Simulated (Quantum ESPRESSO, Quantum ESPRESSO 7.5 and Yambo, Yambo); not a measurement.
## CsI (Pm-3m): G0W0 with Yambo, start to end

Wanted: ground state, empty states, screening and self-energy for CsI (Pm-3m).

Method: PBE and many-body steps on it, plane waves, in Quantum ESPRESSO 7.5 and Yambo 5.3.0.

### 1. The starting structure

Symmetry: Pm-3m, No. 221, cubic system. Conventional cell: a = 4.567 Å, b = 4.567 Å, c = 4.567 Å, α = 90.00°, β = 90.00°, γ = 90.00°. Nearest to Cs lie 8 I at 3.95 Å. Nearest to I lie 8 Cs at 3.95 Å. Farther neighbours and most contacts between anions are not listed.

The cell and positions come from the Crystallography Open Database and are kept as given unless a step says otherwise. Spin-orbit coupling is left out unless a step names it.

### 2. Ground state

This step: Quantum ESPRESSO 7.5; DFT, PBE, plane waves, norm-conserving pseudopotentials.

The ground-state density comes first.

Input file pw.in:

```
&control
  calculation = 'scf'
  prefix = 'x'
  outdir = 'o'
  pseudo_dir = 'pseudo'
/
&system
  ibrav = 0
  nat = 2
  ntyp = 2
  ecutwfc = 76.0
  nbnd = 22
  force_symmorphic = .true.
/
&electrons
  conv_thr = 1e-10
  electron_maxstep = 80
  mixing_beta = 0.5
/
ATOMIC_SPECIES
  Cs 132.91 Cs.upf
  I 126.9 I.upf
CELL_PARAMETERS angstrom
  4.5667000000 0.0000000000 0.0000000000
  0.0000000000 4.5667000000 0.0000000000
  0.0000000000 0.0000000000 4.5667000000
ATOMIC_POSITIONS crystal
  Cs 0.0000000000 0.0000000000 0.0000000000
  I 0.5000000000 0.5000000000 0.5000000000
K_POINTS automatic
  4 4 4 0 0 0
```

Started as:

```
> OMP_NUM_THREADS=1 mpirun -n 8 pw.x -nk 8 -in pw.in > pw.out
```

Output:

```text
Program PWSCF v.7.5 starts

     This program is part of the open-source Quantum ESPRESSO suite
     for quantum simulation of materials; please cite
         "P. Giannozzi et al., J. Phys.:Condens. Matter 21 395502 (2009);
         "P. Giannozzi et al., J. Phys.:Condens. Matter 29 465901 (2017);
         "P. Giannozzi et al., J. Chem. Phys. 152 154105 (2020);
     in publications or presentations arising from this work. More details at
     Message from routine setup:
     using ibrav=0 with symmetry is DISCOURAGED, use correct ibrav instead

     G-vector sticks info

     bravais-lattice index     =            0
     lattice parameter (alat)  =       8.6298  a.u.
     unit-cell volume          =     642.6937 (a.u.)^3
     number of atoms/cell      =            2
     number of atomic types    =            2
     number of electrons       =        34.00
     number of Kohn-Sham states=           22
     kinetic-energy cutoff     =      76.0000  Ry
     charge density cutoff     =     304.0000  Ry
     scf convergence threshold =      1.0E-10
     mixing beta               =       0.5000
     number of iterations used =            8  plain     mixing
     Exchange-correlation= PBE
                           (   1   4   3   4   0   0   0)

     celldm(1)=   8.629812  celldm(2)=   0.000000  celldm(3)=   0.000000
     celldm(4)=   0.000000  celldm(5)=   0.000000  celldm(6)=   0.000000

     crystal axes: (cart. coord. in units of alat)
               a(1) = (   1.000000   0.000000   0.000000 )
               a(2) = (   0.000000   1.000000   0.000000 )
               a(3) = (   0.000000   0.000000   1.000000 )

     reciprocal axes: (cart. coord. in units 2 pi/alat)
               b(1) = (  1.000000  0.000000  0.000000 )
               b(2) = (  0.000000  1.000000  0.000000 )
               b(3) = (  0.000000  0.000000  1.000000 )
     Pseudo is Norm-conserving + core correction, Zval =  9.0
     Generated using ONCVPSP code by D. R. Hamann
     Using radial grid of 2414 points,  8 beta functions with:
     Pseudo is Norm-conserving + core correction, Zval = 25.0
     Generated using ONCVPSP code by D. R. Hamann
     Using radial grid of 1188 points,  8 beta functions with:
     Cs                9.00   132.91000     Cs( 1.00)
     I                25.00   126.90000     I ( 1.00)

     48 Sym. Ops., with inversion, found

   Cartesian axes

     site n.     atom                  positions (alat units)
         1        Cs     tau(   1) = (   0.0000000   0.0000000   0.0000000  )
         2        I      tau(   2) = (   0.5000000   0.5000000   0.5000000  )

     number of k points=    10
                       cart. coord. in units 2pi/alat
        k(    1) = (   0.0000000   0.0000000   0.0000000), wk =   0.0312500
        k(    2) = (   0.0000000   0.0000000   0.2500000), wk =   0.1875000
        k(    3) = (   0.0000000   0.0000000  -0.5000000), wk =   0.0937500
        k(    4) = (   0.0000000   0.2500000   0.2500000), wk =   0.3750000
        k(    5) = (   0.0000000   0.2500000  -0.5000000), wk =   0.3750000
        k(    6) = (   0.0000000  -0.5000000  -0.5000000), wk =   0.0937500
        k(    7) = (   0.2500000   0.2500000   0.2500000), wk =   0.2500000
        k(    8) = (   0.2500000   0.2500000  -0.5000000), wk =   0.3750000
        k(    9) = (   0.2500000  -0.5000000  -0.5000000), wk =   0.1875000
        k(   10) = (  -0.5000000  -0.5000000  -0.5000000), wk =   0.0312500

     Dense  grid:    57555 G-vectors     FFT dimensions: (  48,  48,  48)

     Initial potential from superposition of free atoms

     starting charge      33.9618, renormalised to      34.0000
     Starting wfcs are   18 randomized atomic wfcs +    4 random wfcs

     per-process dynamical memory:    45.8 Mb

     Self-consistent Calculation

     iteration #  1     ecut=    76.00 Ry     beta= 0.50

     Threshold (ethr) on eigenvalues was too large:
     Diagonalizing with lowered threshold

     total energy              =    -672.30521657 Ry
     estimated scf accuracy    <       0.02691623 Ry

     iteration #  2     ecut=    76.00 Ry     beta= 0.50

     total energy              =    -672.30858411 Ry
     estimated scf accuracy    <       0.00233667 Ry

     iteration #  3     ecut=    76.00 Ry     beta= 0.50

     total energy              =    -672.30906916 Ry
     estimated scf accuracy    <       0.00026328 Ry

     iteration #  4     ecut=    76.00 Ry     beta= 0.50

     total energy              =    -672.30913042 Ry
     estimated scf accuracy    <       0.00002969 Ry

     iteration #  5     ecut=    76.00 Ry     beta= 0.50

     total energy              =    -672.30913727 Ry
     estimated scf accuracy    <       0.00000041 Ry

     iteration #  6     ecut=    76.00 Ry     beta= 0.50

     total energy              =    -672.30913786 Ry
     estimated scf accuracy    <       0.00000005 Ry

     iteration #  7     ecut=    76.00 Ry     beta= 0.50

     total energy              =    -672.30913788 Ry
     estimated scf accuracy    <       0.00000002 Ry

     iteration #  8     ecut=    76.00 Ry     beta= 0.50

     End of self-consistent calculation

          k = 0.0000 0.0000 0.0000 (  7123 PWs)   bands (ev):

  -169.0729-115.9300-115.9300-115.9300 -38.3161 -38.3161 -38.3161 -38.3024
   -38.3024 -15.8789  -6.1663  -2.5761  -2.5761  -2.5761   4.4149   4.4149
     4.4149   8.3877   8.7083   8.7083  12.2976  12.2976

          k = 0.0000 0.0000 0.2500 (  7156 PWs)   bands (ev):

  -169.0729-115.9301-115.9300-115.9300 -38.3222 -38.3222 -38.3143 -38.3130
   -38.3060 -15.8666  -6.1714  -2.6524  -2.5446  -2.5446   3.5700   4.3416
     4.3416   9.0700   9.5056   9.9535  12.1772  12.1774

          k = 0.0000 0.0000-0.5000 (  7224 PWs)   bands (ev):

  -169.0730-115.9302-115.9302-115.9302 -38.3354 -38.3354 -38.3276 -38.3273
   -38.3177 -15.8543  -6.1799  -2.7128  -2.5125  -2.5125   2.9526   4.2650
     4.2650   9.7200  11.0037  11.2403  11.2602  12.4220

          k = 0.0000 0.2500 0.2500 (  7179 PWs)   bands (ev):

     [... further k-points ...]

     highest occupied, lowest unoccupied level (ev):     4.5004    8.3877

!    total energy              =    -672.30913788 Ry
     estimated scf accuracy    <          5.3E-11 Ry

     The total energy is the sum of the following terms:
     one-electron contribution =    -575.77654058 Ry
     hartree contribution      =     270.56019732 Ry
     xc contribution           =     -93.15830722 Ry
     ewald contribution        =    -273.93448741 Ry

     convergence has been achieved in   8 iterations

     XML data file, charge density, pseudopotentials, collected wavefunctions

=------------------------------------------------------------------------------=
   JOB DONE.
=------------------------------------------------------------------------------=
```

Run time: 6.9 s. Hardware: 8 MPI ranks of Intel Xeon 6975P-C (Granite Rapids), shared host; peak memory 0.72 GiB; 50 s of CPU time.

This step gave:

```
total energy               : -9147.2318 eV
gap                        : 3.887 eV
k of the valence top       : 0, -0.5, -0.5
k of the conduction bottom : 0, 0, 0
least direct gap           : 3.973 eV
```

The gap is indirect, with the least direct gap 0.09 eV higher.

### 3. Bands along the symmetry lines

Levels along a band path, at the cheap level, show where the edges lie and whether the meshes to come will hold them.

Input file pw.in:

```
&control
  calculation = 'bands'
  prefix = 'x'
  outdir = 'o'
  pseudo_dir = 'pseudo'
/
&system
  ibrav = 0
  nat = 2
  ntyp = 2
  ecutwfc = 76.0
  nbnd = 23
  force_symmorphic = .true.
/
&electrons
  conv_thr = 1e-9
  electron_maxstep = 80
  diago_full_acc = .true.
  diago_thr_init = 5e-6
/
ATOMIC_SPECIES
  Cs 132.91 Cs.upf
  I 126.9 I.upf
CELL_PARAMETERS angstrom
  4.5667000000 0.0000000000 0.0000000000
  0.0000000000 4.5667000000 0.0000000000
  0.0000000000 0.0000000000 4.5667000000
ATOMIC_POSITIONS crystal
  Cs 0.0000000000 0.0000000000 0.0000000000
  I 0.5000000000 0.5000000000 0.5000000000
K_POINTS crystal
  50
  0.00000000 0.00000000 0.00000000 1
  0.00000000 0.06250000 0.00000000 1
  0.00000000 0.12500000 0.00000000 1
  0.00000000 0.18750000 0.00000000 1
  0.00000000 0.25000000 0.00000000 1
  0.00000000 0.31250000 0.00000000 1
  0.00000000 0.37500000 0.00000000 1
  0.00000000 0.43750000 0.00000000 1
  0.00000000 0.50000000 0.00000000 1
  0.06250000 0.50000000 0.00000000 1
  0.12500000 0.50000000 0.00000000 1
  0.18750000 0.50000000 0.00000000 1
  0.25000000 0.50000000 0.00000000 1
  0.31250000 0.50000000 0.00000000 1
  0.37500000 0.50000000 0.00000000 1
  0.43750000 0.50000000 0.00000000 1
  0.50000000 0.50000000 0.00000000 1
  0.43750000 0.43750000 0.00000000 1
  0.37500000 0.37500000 0.00000000 1
  0.31250000 0.31250000 0.00000000 1
  0.25000000 0.25000000 0.00000000 1
  0.18750000 0.18750000 0.00000000 1
  0.12500000 0.12500000 0.00000000 1
  0.06250000 0.06250000 0.00000000 1
  0.00000000 0.00000000 0.00000000 1
  0.06250000 0.06250000 0.06250000 1
  0.12500000 0.12500000 0.12500000 1
  0.18750000 0.18750000 0.18750000 1
  0.25000000 0.25000000 0.25000000 1
  0.31250000 0.31250000 0.31250000 1
  0.37500000 0.37500000 0.37500000 1
  0.43750000 0.43750000 0.43750000 1
  0.50000000 0.50000000 0.50000000 1
  0.43750000 0.50000000 0.43750000 1
  0.37500000 0.50000000 0.37500000 1
  0.31250000 0.50000000 0.31250000 1
  0.25000000 0.50000000 0.25000000 1
  0.18750000 0.50000000 0.18750000 1
  0.12500000 0.50000000 0.12500000 1
  0.06250000 0.50000000 0.06250000 1
  0.00000000 0.50000000 0.00000000 1
  0.50000000 0.50000000 0.50000000 1
  0.50000000 0.50000000 0.43750000 1
  0.50000000 0.50000000 0.37500000 1
  0.50000000 0.50000000 0.31250000 1
  0.50000000 0.50000000 0.25000000 1
  0.50000000 0.50000000 0.18750000 1
  0.50000000 0.50000000 0.12500000 1
  0.50000000 0.50000000 0.06250000 1
  0.50000000 0.50000000 0.00000000 1
```

Output:

```text
[banner, memory and clock lines left out]
Program PWSCF v.7.5 starts

     Atomic positions and unit cell read from directory:
     o/x.save/

     Message from routine setup:
     using ibrav=0 with symmetry is DISCOURAGED, use correct ibrav instead

     G-vector sticks info

     bravais-lattice index     =            0
     lattice parameter (alat)  =       8.6298  a.u.
     unit-cell volume          =     642.6937 (a.u.)^3
     number of atoms/cell      =            2
     number of atomic types    =            2
     number of electrons       =        34.00
     number of Kohn-Sham states=           23
     kinetic-energy cutoff     =      76.0000  Ry
     charge density cutoff     =     304.0000  Ry
     Exchange-correlation= PBE
                           (   1   4   3   4   0   0   0)

     celldm(1)=   8.629812  celldm(2)=   0.000000  celldm(3)=   0.000000
     celldm(4)=   0.000000  celldm(5)=   0.000000  celldm(6)=   0.000000

     crystal axes: (cart. coord. in units of alat)
               a(1) = (   1.000000   0.000000   0.000000 )
               a(2) = (   0.000000   1.000000   0.000000 )
               a(3) = (   0.000000   0.000000   1.000000 )

     reciprocal axes: (cart. coord. in units 2 pi/alat)
               b(1) = (  1.000000  0.000000  0.000000 )
               b(2) = (  0.000000  1.000000  0.000000 )
               b(3) = (  0.000000  0.000000  1.000000 )
     Pseudo is Norm-conserving + core correction, Zval =  9.0
     Generated using ONCVPSP code by D. R. Hamann
     Using radial grid of 2414 points,  8 beta functions with:
     Pseudo is Norm-conserving + core correction, Zval = 25.0
     Generated using ONCVPSP code by D. R. Hamann
     Using radial grid of 1188 points,  8 beta functions with:
     Cs                9.00   132.91000     Cs( 1.00)
     I                25.00   126.90000     I ( 1.00)

     48 Sym. Ops., with inversion, found

   Cartesian axes

     site n.     atom                  positions (alat units)
         1        Cs     tau(   1) = (   0.0000000   0.0000000   0.0000000  )
         2        I      tau(   2) = (   0.5000000   0.5000000   0.5000000  )

     number of k points=    50
                       cart. coord. in units 2pi/alat
        k(    1) = (   0.0000000   0.0000000   0.0000000), wk =   0.0400000
        k(    2) = (   0.0000000   0.0625000   0.0000000), wk =   0.0400000
        k(    3) = (   0.0000000   0.1250000   0.0000000), wk =   0.0400000
[...]
[... 38 further rows ...]
        k(   49) = (   0.5000000   0.5000000   0.0625000), wk =   0.0400000
        k(   50) = (   0.5000000   0.5000000   0.0000000), wk =   0.0400000

     Dense  grid:    57555 G-vectors     FFT dimensions: (  48,  48,  48)

     The potential is recalculated from file :
     o/x.save/charge-density

     Starting wfcs are   18 randomized atomic wfcs +    5 random wfcs

     Band Structure Calculation

     End of band structure calculation

          k = 0.0000 0.0000 0.0000 (  7123 PWs)   bands (ev):

  -169.0728-115.9300-115.9300-115.9300 -38.3161 -38.3161 -38.3161 -38.3024
   -38.3024 -15.8789  -6.1663  -2.5761  -2.5761  -2.5761   4.4149   4.4149
     4.4149   8.3877   8.7083   8.7084  12.2976  12.2976  12.2976

          k = 0.0000 0.0625 0.0000 (  7132 PWs)   bands (ev):

  -169.0728-115.9300-115.9300-115.9300 -38.3186 -38.3186 -38.3171 -38.3030
   -38.3029 -15.8780  -6.1666  -2.5825  -2.5737  -2.5737   4.3355   4.4094
     4.4094   8.4840   8.7317   8.7951  12.2786  12.2786  12.3152

          k = 0.0000 0.1250 0.0000 (  7140 PWs)   bands (ev):

  -169.0728-115.9300-115.9300-115.9300 -38.3175 -38.3175 -38.3158 -38.3107
   -38.3033 -15.8753  -6.1675  -2.6001  -2.5669  -2.5669   4.1274   4.3938
     4.3938   8.7352   8.8013   9.0558  12.2341  12.2341  12.3669

[...]
k = 0.5000 0.5000 0.0625 (  7204 PWs)   bands (ev):

  -169.0729-115.9301-115.9301-115.9301 -38.3345 -38.3286 -38.3286 -38.3177
   -38.3146 -15.8312  -5.9946  -2.9351  -2.9351  -2.4876   3.6306   3.6306
     4.4331   8.8443   9.5608  10.6506  10.6506  14.0833  14.0834

          k = 0.5000 0.5000 0.0000 (  7184 PWs)   bands (ev):

  -169.0729-115.9301-115.9301-115.9300 -38.3299 -38.3253 -38.3253 -38.3137
   -38.3085 -15.8320  -5.9983  -2.9392  -2.9392  -2.4732   3.6481   3.6481
     4.5003   8.7699   9.4447  10.6309  10.6309  14.1112  14.1164

     XML data file, pseudopotentials, collected wavefunctions
```

Elapsed: 6.6 s, on 8 MPI ranks; peak memory 0.63 GiB.

This step gave:

| Property | Result |
| --- | --- |
| gap | 3.887 eV |
| k of the valence top | 0.5, 0.5, 0 |
| k of the conduction bottom | 0, 0, 0 |
| least direct gap | 3.973 eV |

The gap is 3.887 eV, as in the run before at this level.

Electronic bands along the path, in eV, zero at the top of the highest filled band:

```
    point  band 14  band 15  band 16  band 17  band 18  band 19  band 20  band 21
        Γ    -7.08    -0.09    -0.09    -0.09     3.89     4.21     4.21     7.80
  halfway    -7.04    -0.93    -0.16    -0.16     4.57     5.01     5.45     7.68
        X    -7.01    -1.55    -0.24    -0.24     5.22     6.50     6.74     6.76
  halfway    -6.99    -1.21    -0.58    -0.12     4.97     5.54     6.79     6.85
        M    -6.97    -0.85    -0.85     0.00     4.27     4.94     6.13     6.13
  halfway    -7.02    -0.94    -0.55    -0.14     5.03     5.25     6.09     6.77
        Γ    -7.08    -0.09    -0.09    -0.09     3.89     4.21     4.21     7.80
  halfway    -7.14    -0.72    -0.69    -0.69     5.99     5.99     6.21     6.30
        R    -7.33    -1.29    -1.29    -1.29     7.20     7.20     7.20     7.87
  halfway    -7.17    -1.13    -0.83    -0.48     5.52     5.85     5.98     7.36
        X    -7.01    -1.55    -0.24    -0.24     5.22     6.50     6.74     6.76
jump to R    -7.33    -1.29    -1.29    -1.29     7.20     7.20     7.20     7.87
  halfway    -7.16    -1.08    -1.08    -0.74     5.38     6.39     6.45     6.45
        M    -6.97    -0.85    -0.85     0.00     4.27     4.94     6.13     6.13
```

(Continued in part 2 of 3.)

[Paths, hosts, dates, memory and timing lines, banners, echoed tables and standing remarks are left out of the program output.]

[Logs are printed without paths, hosts, clocks, repeated set-up lines and the standing remarks that a program may print on its own settings, such as how far it seeks lower states.]

[Runs of the session that timed out or met a known fault of the program may be left out.]

[Hosts, paths, dates, database ids (printed as entryN), source tags and the programs' standing remarks are cut or masked in the printed files.]
